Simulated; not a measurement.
**Formation energy and levels of the substitutional impurity Al_Si in Sc2Si2O7 (C2/m)**

Aim: at which Fermi levels does Al_Si in Sc2Si2O7 (C2/m) change its charge? The model is a cell of 88 host atoms with 1 Si taken out and 1 Al put in.

Method: place-levels on LDA runs: charge-transition levels and formation energies with image-charge correction and potential alignment at the atomic sites.

Report form: the programs' logs are mostly left out.

## (1) The starting structure

The cell holds 88 atoms: 16 Sc, 15 Si, 1 Al and 56 O. Cell: a = 10.567 Å, b = 10.567 Å, c = 9.316 Å, α = 97.6°, β = 97.6°, γ = 105.2°. It derives from Sc2Si2O7 (space group C2/m). Nearest the centre at fractional (0.386, 0.386, 0.296): Al4 at 0.00 Å, O75 at 1.61 Å, O10 at 1.63 Å, O8 at 1.63 Å, O5 at 1.63 Å, O11 at 2.61 Å, Si69 at 3.21 Å, Sc12 at 3.27 Å.

Screening for the image-charge correction: ε∞ = principal values (3.42, 3.62, 3.74), ε0 = principal values (8.95, 9.65, 11.81), computed on the host (DFPT, LDA).

The cell's shortest repeat is 9.3 Å.

## (2) Charge states

Levels follow from differences of total energies between charge states, each relaxed by itself.

Random displacements of about 0.03 Å break the site symmetry at the start, so that the relaxation can reach a distorted minimum if there is one. Forces are taken at one point at (¼, ¼, ¼). The cell holds 1 electron more than the neutral one, with a uniform background that keeps it neutral on the whole.

One of the inputs; charge, spin and start change from state to state.

Input file qm1.relax/input.yaml:

```yaml
crystal:
  lattice:
    - [6.41819359, -8.39483056, 0.00504041]
    - [6.41819359, 8.39483056, 0.00504041]
    - [-2.02838992, 0.0, 9.09298977]
  atoms:
    - { symbol: Sc, position: [0.15449492, 0.34550508, 0.0] }
    - { symbol: Sc, position: [0.34550508, 0.15449492, 0.0] }
    - { symbol: Si, position: [0.11355709, 0.11355709, 0.20410153] }
    - { symbol: Al, position: [0.38644291, 0.38644291, 0.29589847] }
    - { symbol: O, position: [0.46106211, 0.30161347, 0.39373069] }
    - { symbol: O, position: [0.19838653, 0.03893789, 0.10626931] }
    - { symbol: O, position: [0.03893789, 0.19838653, 0.10626931] }
    - { symbol: O, position: [0.30161347, 0.46106211, 0.39373069] }
[... 1 atom line left out ...]
    - { symbol: O, position: [0.30112085, 0.30112085, 0.13894627] }
    - { symbol: O, position: [0.19887915, 0.19887915, 0.36105373] }
    - { symbol: Sc, position: [0.15449492, 0.34550508, 0.5] }
    - { symbol: Sc, position: [0.34550508, 0.15449492, 0.5] }
[... 7 atom lines left out ...]
    - { symbol: O, position: [0.30112085, 0.30112085, 0.63894627] }
[... 6 atom lines left out ...]
    - { symbol: O, position: [0.19838653, 0.53893789, 0.10626931] }
[... 6 atom lines left out ...]
    - { symbol: Sc, position: [0.34550508, 0.65449492, 0.5] }
[... 15 atom lines left out ...]
    - { symbol: O, position: [0.53893789, 0.19838653, 0.10626931] }
[... 4 atom lines left out ...]
    - { symbol: Sc, position: [0.65449492, 0.34550508, 0.5] }
[... 12 atom lines left out ...]
    - { symbol: Si, position: [0.61355709, 0.61355709, 0.20410153] }
[... 5 atom lines left out ...]
    - { symbol: O, position: [0.5, 0.5, 0.25] }
[... 8 atom lines left out ...]
    - { symbol: O, position: [0.53893789, 0.69838653, 0.60626931] }
[... 3 atom lines left out ...]
    - { symbol: O, position: [0.69887915, 0.69887915, 0.86105373] }
  host:
    repeats: [2, 2, 2]
    atoms:
      - { symbol: Sc, position: [0.30898984, 0.69101016, 0.0] }
      - { symbol: Sc, position: [0.69101016, 0.30898984, 0.0] }
      # ... 9 more atoms of the perfect host
total_charge: -1
basis:
  ecutwfc: 420
  xc_grid: 2
hamiltonian:
  xc: lda
kpoints:
  mp_grid: { grid: [1, 1, 1], shift: [0.25, 0.25, 0.25] }
scf:
  occupations: { method: fixed }
  max_iter: 100
output:
  forces: true
  charged_corrections:
    epsilon: [[3.73, 0.0, 0.05], [0.0, 3.62, 0.0], [0.05, 0.0, 3.43]]
    static_epsilon: [[11.7, 0.0, -0.56], [0.0, 9.65, 0.0], [-0.56, 0.0, 9.06]]
    defect_position: [0.388141, 0.388141, 0.295989]
relax:
  f_tol: 0.03
  max_steps: 80
  random_displacement: { amplitude: 0.03, seed: 6623 }
checkpoint:
  write: "../qm1.relax.run"
  compress: false
  write_wavefunctions: true
  write_every: 100000
```

Run with:

```bash
$ dft run input.yaml --threads 4 --pin off --max-ram 6594MiB --backend cpu --events-out ev --progress --plain --runs-dir out
```

The relaxed structure is kept and the sampling changed to a 2×2×2 shifted mesh.

The run of this state that the levels use, under LDA:

Input file qm1.point/input.yaml:

```yaml
crystal:
  checkpoint: "../qm1.relax.run"
  host: checkpoint
total_charge: -1
basis:
  ecutwfc: 420
  xc_grid: 2
hamiltonian:
  xc: lda
kpoints:
  mp_grid: { grid: [2, 2, 2], shift: [0.5, 0.5, 0.5] }
scf:
  occupations: { method: fermi_dirac, width: 0.01 }
  max_iter: 100
output:
  forces: true
  eigenvalues: true
  charged_corrections:
    epsilon: [[3.73, 0.0, 0.05], [0.0, 3.62, 0.0], [0.05, 0.0, 3.43]]
    static_epsilon: [[11.7, 0.0, -0.56], [0.0, 9.65, 0.0], [-0.56, 0.0, 9.06]]
    defect_position: [0.388141, 0.388141, 0.295989]
  eigenstates: { localisation: true }
  populations: true
  band_densities: [{ bands: [v1, v1] }, { bands: [c1, c1] }]
  write_density: true
  write_potential: true
  volumetric_format: npy
checkpoint:
  write: "../qm1.point.run"
  compress: false
  write_wavefunctions: false
  write_every: 100000
```

Relaxations under LDA at one point at (¼, ¼, ¼); times on 4 threads of Arm Neoverse V2, shared host:

```
charge  moment (μB)  occupations    outcome  steps  largest displacement against the far atoms (Å)     time
    −1            0        fixed  converged      7                                            0.15  1.8 min
     0            1        fixed  converged     11                                            0.19   11 min
```

Single points under LDA at a 2×2×2 shifted mesh; times on 4 threads of Arm Neoverse V2, shared host:

```
charge  moment (μB)  occupations    outcome     time
    −1            0  fermi-dirac  converged  2.3 min
     0            1  fermi-dirac  converged  5.9 min
```

Distances (Å) from Al4 to the nearest atoms after relaxation with LDA:

```
charge  moment (μB)      1.      2.      3.      4.      5.       6.
    −1            0  O 1.71  O 1.74  O 1.74  O 1.74  O 2.44  Sc 3.19
     0            1  O 1.73  O 1.73  O 1.74  O 1.75  O 2.26  Sc 3.13
```

## (3) Placing the levels, LDA

A charged cell interacts with its images and the background, and its potential has another zero than the host's. place-levels removes the first by a point-charge model, screened by the static dielectric constant since the ions have relaxed around the charge, and the second by comparing potentials at atoms far from the defect.

The host is a run of the defect-free crystal in the same cutoffs, grids and k-points, so that basis and sampling errors cancel in part in the differences. The host is run in a cell of 11 atoms on a matching mesh. Its band edges are searched through the zone by a band path, so the gap is smaller than, or equal to, that on the mesh. Chemical potentials are energies per atom of Si (diamond) and Al (fcc), run with the same functional and cutoff.

Input file levels.point.yaml:

```yaml
host:
  run: host.point.run
states: [qm1.point.run, q0_M1.point.run]
geometry_from:
  qm1.point.run: qm1.relax.run
  q0_M1.point.run: q0_M1.relax.run
  host.point.run: host.relax.run
chemical_potentials:
  Si:
    energy: -608.647425
    dataset: "<sha256 of the dataset>"
  Al:
    energy: -512.883432
    dataset: <sha256 of the dataset>
```

Run with:

```bash
$ dft place-levels levels.point.yaml -- --threads 4 --pin off --max-ram 6594MiB
```

Run time: 0.14 s. Hardware: 4 threads of Arm Neoverse V2, shared host.

Levels between the charges placed, in eV above the valence top:

```
     gap (eV)  (0/−1)
LDA      4.45    0.29
```

Corrections by state:

```
charge  moment (μB)  image terms and alignment (eV)  band filling (eV)                                ε used  over the lowest of its charge, as the program ranks them, band filling apart (eV)
     0          1.0                           0.000                  -                                     -                                                                              0.000
    −1          0.0                           0.193                  -  principal values (8.95, 9.65, 11.81)                                                                              0.000
```

From the program's caveats on the states, each cut to its opening words:

- charge 0 (1 μB): its displacements don't fall off away from the defect: farther atoms stand 0.033 Å off the host's places
- charge 0 (1 μB): it set out from the moments of a save, which an earlier run chose
- charge −1: how wide its charge is, is not read beside other atoms or cores, and a band state would take no correction
- charge −1: its displacements don't fall off away from the defect: farther atoms stand 0.026 Å off the host's places

Chemical potentials of the elements' reference phases, run alike. Formation energy by charge state (elemental references; gap 4.45 eV):

```
charge  at valence top (eV)  at conduction bottom (eV)  correction included (eV)
     0                 2.77                       2.77                      0.00
    −1                 3.06                      -1.40                      0.19
```

```json
{"Fermi level (eV)": "0.00", "lowest formation energy (eV)": "2.77"}
{"Fermi level (eV)": "0.40", "lowest formation energy (eV)": "2.65"}
{"Fermi level (eV)": "0.81", "lowest formation energy (eV)": "2.25"}
{"Fermi level (eV)": "1.21", "lowest formation energy (eV)": "1.84"}
{"Fermi level (eV)": "1.62", "lowest formation energy (eV)": "1.44"}
{"Fermi level (eV)": "2.02", "lowest formation energy (eV)": "1.04"}
{"Fermi level (eV)": "2.43", "lowest formation energy (eV)": "0.63"}
{"Fermi level (eV)": "2.84", "lowest formation energy (eV)": "0.22"}
{"Fermi level (eV)": "3.24", "lowest formation energy (eV)": "-0.18"}
{"Fermi level (eV)": "3.65", "lowest formation energy (eV)": "-0.59"}
{"Fermi level (eV)": "4.05", "lowest formation energy (eV)": "-0.99"}
{"Fermi level (eV)": "4.45", "lowest formation energy (eV)": "-1.40"}
```

The lowest state changes at 0.29 eV (0/−1) above the valence top. The formation energy turns negative for some Fermi levels (elemental references), which would push the Fermi level away from there.

## (4) Effect of the sampling

The relaxations' own energies give the levels at their sampling, for comparison.

levels.relax_mesh.yaml is levels.point.yaml with these lines changed:

```diff
-  run: host.point.run
-states: [qm1.point.run, q0_M1.point.run]
-geometry_from:
-  qm1.point.run: qm1.relax.run
-  q0_M1.point.run: q0_M1.relax.run
-  host.point.run: host.relax.run
+  run: host.relax.run
+states: [qm1.relax.run, q0_M1.relax.run]
```

Run with:

```bash
$ dft place-levels levels.relax_mesh.yaml -- --threads 4 --pin off --max-ram 6594MiB
```

Elapsed: 0.08 s, on 4 threads of Arm Neoverse V2, shared host.

Levels between neighbouring charges, in eV above the valence top:

```
                        gap (eV)  (0/−1)
one point at (¼, ¼, ¼)      4.46    0.29
  a 2×2×2 shifted mesh      4.45    0.29
```

Going from one point at (¼, ¼, ¼) to a 2×2×2 shifted mesh moves the levels that carry no band-filling term by up to 0.00 eV and formation energies against the elements by up to 0.00 eV.

## (5) A changed set-up

In this try the input is made faulty on purpose, to show what that does.

Another version of the file is tried.

levels.try0.yaml is levels.point.yaml with these lines changed:

```diff
+defect_position:
+  qm1.point.run: [0.8881, 0.8881, 0.796]
```

Run with:

```bash
$ dft place-levels levels.try0.yaml -- --threads 4 --pin off --max-ram 6594MiB
```

Run time: 0.13 s. Hardware: 4 threads of Arm Neoverse V2, shared host.

The change: the charge placed away from the defect.

The command refused this file.

## (6) Outcome

```yaml
gap_of_the_host: 4.45 eV (LDA)
level_0_minus_1: 0.29 eV above the valence top
lowest_of_the_charges_placed_just_above_the_valence_top_0p02_ev: 0
lowest_of_the_charges_placed_just_below_the_conduction_bottom_0p02_ev: −1
lowest_formation_energy_at_mid_gap_of_the_charges_run_elemental_references: 0.83 eV
```

What this shows: Of the charges placed (−1 and 0), the lowest changes at 0.29 eV (0/−1) above the valence top, in a gap of 4.45 eV. Charges above 0 and below −1 were not placed, so these runs say nothing of levels that involve them. States placed: 0 at 1 μB; −1 at 0 μB. Other spin states or structures, where not listed, weren't placed. Al is taken at its element; compounds, which aren't counted here, bound the chemical potentials and would shift these formation energies. Going from one point at (¼, ¼, ¼) to a 2×2×2 shifted mesh moves the levels that carry no band-filling term by up to 0.00 eV and formation energies against the elements by up to 0.00 eV. What this leaves open: LDA makes the gap too small and tends to spread out bound carriers; where a gas molecule sets a chemical potential or the host's formation energy, its binding is uncorrected.

[Logs are printed without paths, hosts, clocks, repeated set-up lines and the standing remarks that a program may print on its own settings, such as how far it seeks lower states.]

[Hosts, paths, dates, database ids (printed as entryN), source tags and the programs' standing remarks are cut or masked in the printed files.]

[Where a table of states has a column of steps, it counts the stored structures, which are thinned; the runs took as many ionic steps or more.]

[A defect's name tells the site on which it was built; relaxed atoms can leave that site.]

[For some hosts the program warned that the k-mesh of the response run may be too coarse for force constants and the static dielectric constant; such warnings are not shown here.]
